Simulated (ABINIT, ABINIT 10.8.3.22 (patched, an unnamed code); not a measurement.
# K2S (Fm-3m): bands and cutoff in G0W0 with ABINIT

Aim: raise bands and screening cutoff together for K2S (Fm-3m) and follow gap and time.

Calculated with ABINIT 10.8.3.22 (patched build); PBE and many-body steps on it, plane waves.

Report form: the programs' logs are mostly left out.

### Step 1. Starting point

The structure is cubic, space group Fm-3m (No. 225). The conventional cell has a = 7.391 Å, b = 7.391 Å, c = 7.391 Å, α = 90.00°, β = 90.00°, γ = 90.00°. Nearest to K lie 4 S at 3.20 Å. Nearest to S lie 8 K at 3.20 Å. Farther neighbours and most contacts between anions are not listed.

The cell and positions come from the Crystallography Open Database and are kept as given unless a step says otherwise.

### Step 2. Empty states on the mesh, 2×2×2 mesh, 192 bands

This step: ABINIT 10.8.3.22 (patched build); DFT, PBE, plane waves, norm-conserving pseudopotentials.

The sums over transitions need many empty states on a uniform mesh; this step solves for them.

run.abi

```
acell 3*1.0 Angstrom
rprim 
  -0.000000000000 3.695500000000 3.695500000000
  3.695500000000 -0.000000000000 3.695500000000
  3.695500000000 3.695500000000 -0.000000000000
ntypat 2
znucl 19 16
natom 3
typat 1 1 2
xred 
  0.250000000000 0.250000000000 0.250000000000
  0.750000000000 0.750000000000 0.750000000000
  0.000000000000 0.000000000000 0.000000000000
pp_dirpath "pseudos"
pseudos "K.upf, S.upf"
ecut 33
ngkpt 2 2 2
nshiftk 1
shiftk 0 0 0
kptopt 1
chksymbreak 0
iscf -2
irdden 1
istwfk *1
nband 192
nbdbuf 16
tolwfr 1e-09
nstep 60
prtvol 0
indata_prefix "in"
outdata_prefix "out"
tmpdata_prefix "tmp"
```

Launch:

```sh
$ abinit run.abi > log
```

Elapsed: 1.8 min, on 1 MPI rank of Arm Neoverse V2, shared host; peak memory 0.14 GiB.

Numbers from this step:

| Property | Result |
| --- | --- |
| gap | 2.395 eV |
| k of the valence top | 0.5, 0.5, 0 |
| k of the conduction bottom | 0, 0, 0 |
| least direct gap | 2.597 eV |
| k points computed | 3 |
| lowest point of the top converged band, above the valence top | 73.9178 eV |

On this mesh the gap is 2.395 eV.

The density comes from a self-consistent run that is not shown.

### Step 3. Screening, 2×2×2 mesh, 32 bands, screening to 62.6 eV

The RPA dielectric matrix is built and inverted for each q.

This step: RPA screening on PBE, plane waves, norm-conserving pseudopotentials.

Changes to run.abi since step 2:

```diff
@@ -21,10 +21,11 @@
 chksymbreak 0
-iscf -2
-irdden 1
 istwfk *1
-nband 192
-nbdbuf 16
-tolwfr 1e-09
-nstep 60
-prtvol 0
+occopt 1
+irdwfk 1
+optdriver 3
+nband 32
+ecuteps 2.3
+inclvkb 2
+awtr 1
+symchi 1
 indata_prefix "in"
```

Launch:

```sh
$ abinit run.abi > log
```

Run time: 4.2 s. Hardware: 1 MPI rank; peak memory 0.21 GiB.

This step gave:

```yaml
eps_infinity_with_local_fields_on_this_mesh_along_the_program_s_q_direction: 3.376
the_same_without_local_fields: 4.145
plasma_frequency: 18.11 eV
plane_waves_in_the_screening_matrix: 113
```

Local fields lower ε∞ by 19 %. On a Γ-centred mesh this coarse the value itself is usually too large, while a short band sum pulls it down.

### Step 4. 32 bands, 62.6 eV

The self-energy is evaluated for the states that the input lists, and the levels follow from it, in one-shot runs by the linearised quasiparticle equation.

This step: G0W0 on PBE, plane waves, norm-conserving pseudopotentials.

Changes to run.abi since step 3:

```diff
@@ -24,8 +24,17 @@
 irdwfk 1
-optdriver 3
+optdriver 4
 nband 32
+gwcalctyp 0
+ecutsigx 33
+symsigma 1
+nkptgw 2
+kptgw 
+  0.5000000000 0.5000000000 0.0000000000
+  0.0000000000 0.0000000000 0.0000000000
+bdgw 
+  11 14
+  10 15
 ecuteps 2.3
-inclvkb 2
-awtr 1
-symchi 1
+irdscr 1
+ppmodel 1
 indata_prefix "in"
```

Launch:

```sh
$ abinit run.abi > log
```

Wall time 3.6 s (1 MPI rank); peak memory 0.25 GiB.

This step gave:

- G0W0 gap on the points computed: 3.618 eV
- starting gap on the mesh: 2.395 eV
- k of the valence top: 0.5, 0.5, 0
- k of the conduction bottom: 0, 0, 0
- Z at the valence top: 0.799
- Z at the conduction bottom: 0.851
- least direct G0W0 gap on the computed points: 3.822 eV

The gap on the mesh goes from 2.40 eV to 3.62 eV, a correction of +1.22 eV.

### Step 5. Screening, 2×2×2 mesh, 78 bands, screening to 114.3 eV

This step: RPA screening on PBE, plane waves, norm-conserving pseudopotentials.

Changes to run.abi since step 4:

```diff
@@ -24,17 +24,8 @@
 irdwfk 1
-optdriver 4
-nband 32
-gwcalctyp 0
-ecutsigx 33
-symsigma 1
-nkptgw 2
-kptgw 
-  0.5000000000 0.5000000000 0.0000000000
-  0.0000000000 0.0000000000 0.0000000000
-bdgw 
-  11 14
-  10 15
-ecuteps 2.3
-irdscr 1
-ppmodel 1
+optdriver 3
+nband 78
+ecuteps 4.2
+inclvkb 2
+awtr 1
+symchi 1
 indata_prefix "in"
```

Launch:

```sh
$ abinit run.abi > log
```

It took 12 s on 1 MPI rank; peak memory 0.29 GiB.

Numbers from this step:

```yaml
eps_infinity_with_local_fields_on_this_mesh_along_the_program_s_q_direction: 3.405
the_same_without_local_fields: 4.172
plasma_frequency: 18.11 eV
plane_waves_in_the_screening_matrix: 283
```

### Step 6. 78 bands, 114.3 eV

This step: G0W0 on PBE, plane waves, norm-conserving pseudopotentials.

Changes to run.abi since step 5:

```diff
@@ -24,8 +24,17 @@
 irdwfk 1
-optdriver 3
+optdriver 4
 nband 78
+gwcalctyp 0
+ecutsigx 33
+symsigma 1
+nkptgw 2
+kptgw 
+  0.5000000000 0.5000000000 0.0000000000
+  0.0000000000 0.0000000000 0.0000000000
+bdgw 
+  11 14
+  10 15
 ecuteps 4.2
-inclvkb 2
-awtr 1
-symchi 1
+irdscr 1
+ppmodel 1
 indata_prefix "in"
```

Launch:

```sh
$ abinit run.abi > log
```

Run time: 11 s. Hardware: 1 MPI rank; peak memory 0.31 GiB.

Numbers from this step:

```yaml
g0w0_gap_on_the_points_computed: 3.752 eV
starting_gap_on_the_mesh: 2.395 eV
k_of_the_valence_top: 0.5, 0.5, 0
k_of_the_conduction_bottom: 0, 0, 0
z_at_the_valence_top: 0.786
z_at_the_conduction_bottom: 0.842
least_direct_g0w0_gap_on_the_computed_points: 3.940 eV
```

Against G0W0 in ABINIT (2×2×2 mesh, 32 bands, screening to 62.6 eV, Godby-Needs plasmon pole), the gap moves by +0.134 eV.

### Step 7. Screening, 2×2×2 mesh, 176 bands, screening to 176.9 eV

This step: RPA screening on PBE, plane waves, norm-conserving pseudopotentials.

Changes to run.abi since step 6:

```diff
@@ -24,17 +24,8 @@
 irdwfk 1
-optdriver 4
-nband 78
-gwcalctyp 0
-ecutsigx 33
-symsigma 1
-nkptgw 2
-kptgw 
-  0.5000000000 0.5000000000 0.0000000000
-  0.0000000000 0.0000000000 0.0000000000
-bdgw 
-  11 14
-  10 15
-ecuteps 4.2
-irdscr 1
-ppmodel 1
+optdriver 3
+nband 176
+ecuteps 6.5
+inclvkb 2
+awtr 1
+symchi 1
 indata_prefix "in"
```

Launch:

```sh
$ abinit run.abi > log
```

It took 39 s on 1 MPI rank; peak memory 0.67 GiB.

This step gave:

| Quantity | Value |
| --- | --- |
| ε∞ with local fields, on this mesh, along the program's q direction | 3.413 |
| the same without local fields | 4.175 |
| plasma frequency | 18.11 eV |
| plane waves in the screening matrix | 537 |

### Step 8. 176 bands, 176.9 eV

This step: G0W0 on PBE, plane waves, norm-conserving pseudopotentials.

Changes to run.abi since step 7:

```diff
@@ -24,8 +24,17 @@
 irdwfk 1
-optdriver 3
+optdriver 4
 nband 176
+gwcalctyp 0
+ecutsigx 33
+symsigma 1
+nkptgw 2
+kptgw 
+  0.5000000000 0.5000000000 0.0000000000
+  0.0000000000 0.0000000000 0.0000000000
+bdgw 
+  11 14
+  10 15
 ecuteps 6.5
-inclvkb 2
-awtr 1
-symchi 1
+irdscr 1
+ppmodel 1
 indata_prefix "in"
```

Launch:

```sh
$ abinit run.abi > log
```

The job ended after 67 s (1 MPI rank; peak memory 0.73 GiB).

This step gave:

* G0W0 gap on the points computed: 3.896 eV
* starting gap on the mesh: 2.395 eV
* k of the valence top: 0.5, 0.5, 0
* k of the conduction bottom: 0, 0, 0
* least direct G0W0 gap on the computed points: 4.086 eV

Against G0W0 in ABINIT (2×2×2 mesh, 78 bands, screening to 114.3 eV, Godby-Needs plasmon pole), the gap moves by +0.144 eV.

### Step 9. Side by side

Times are wall times on 1 MPI rank of Arm Neoverse V2, shared host, good to a factor of about two. A run's time includes the screening step that it read.

| run | mesh | bands | screening cutoff (eV) | DFT gap (eV) | gap on the mesh (eV) | direct (eV) | ε∞ used | time |
| --- | --- | --- | --- | --- | --- | --- | --- | --- |
| 32 bands, 62.6 eV | 2×2×2 | 32 | 62.6 | 2.395 | 3.618 | 3.822 | 3.38 | 7.8 s |
| 78 bands, 114.3 eV | 2×2×2 | 78 | 114.3 | 2.395 | 3.752 | 3.940 | 3.40 | 23 s |
| 176 bands, 176.9 eV | 2×2×2 | 176 | 176.9 | 2.395 | 3.896 | 4.086 | 3.41 | 1.8 min |

### Step 10. Results

```
32 bands, 62.6 eV   : 3.618 eV
78 bands, 114.3 eV  : 3.752 eV
176 bands, 176.9 eV : 3.896 eV
known limits        : not at the basis limit; coarse k mesh
```

What this shows: From the first rung to the last the gap moves by +0.28 eV for 14 times the time. The steps are not yet shrinking, so no limit is drawn. In the G0W0 runs levels were corrected at 2 k points alone, so a gap called «on the mesh» is the least over those, and an edge elsewhere would be missed. The 2×2×2 mesh is coarse for this cell, which bears on the long-range parts of exchange and screening.

[Paths, hosts, dates, memory and timing lines, banners, echoed tables and standing remarks are left out of the program output.]

[Logs are printed without paths, hosts, clocks, repeated set-up lines and the standing remarks that a program may print on its own settings, such as how far it seeks lower states.]

[Runs of the session that timed out or met a known fault of the program may be left out.]

[Hosts, paths, dates, database ids (printed as entryN), source tags and the programs' standing remarks are cut or masked in the printed files.]

[G0W0 gaps are taken among the corrected bands and points alone; a level outside them can change the order at an edge.]

[Where the unnamed code stands beside ABINIT at settings called matched, ABINIT's density can come from a denser mesh and the files from another edition; pairs whose starting gaps differed by over 0.03 eV were left out, so agreement reads better than it is.]
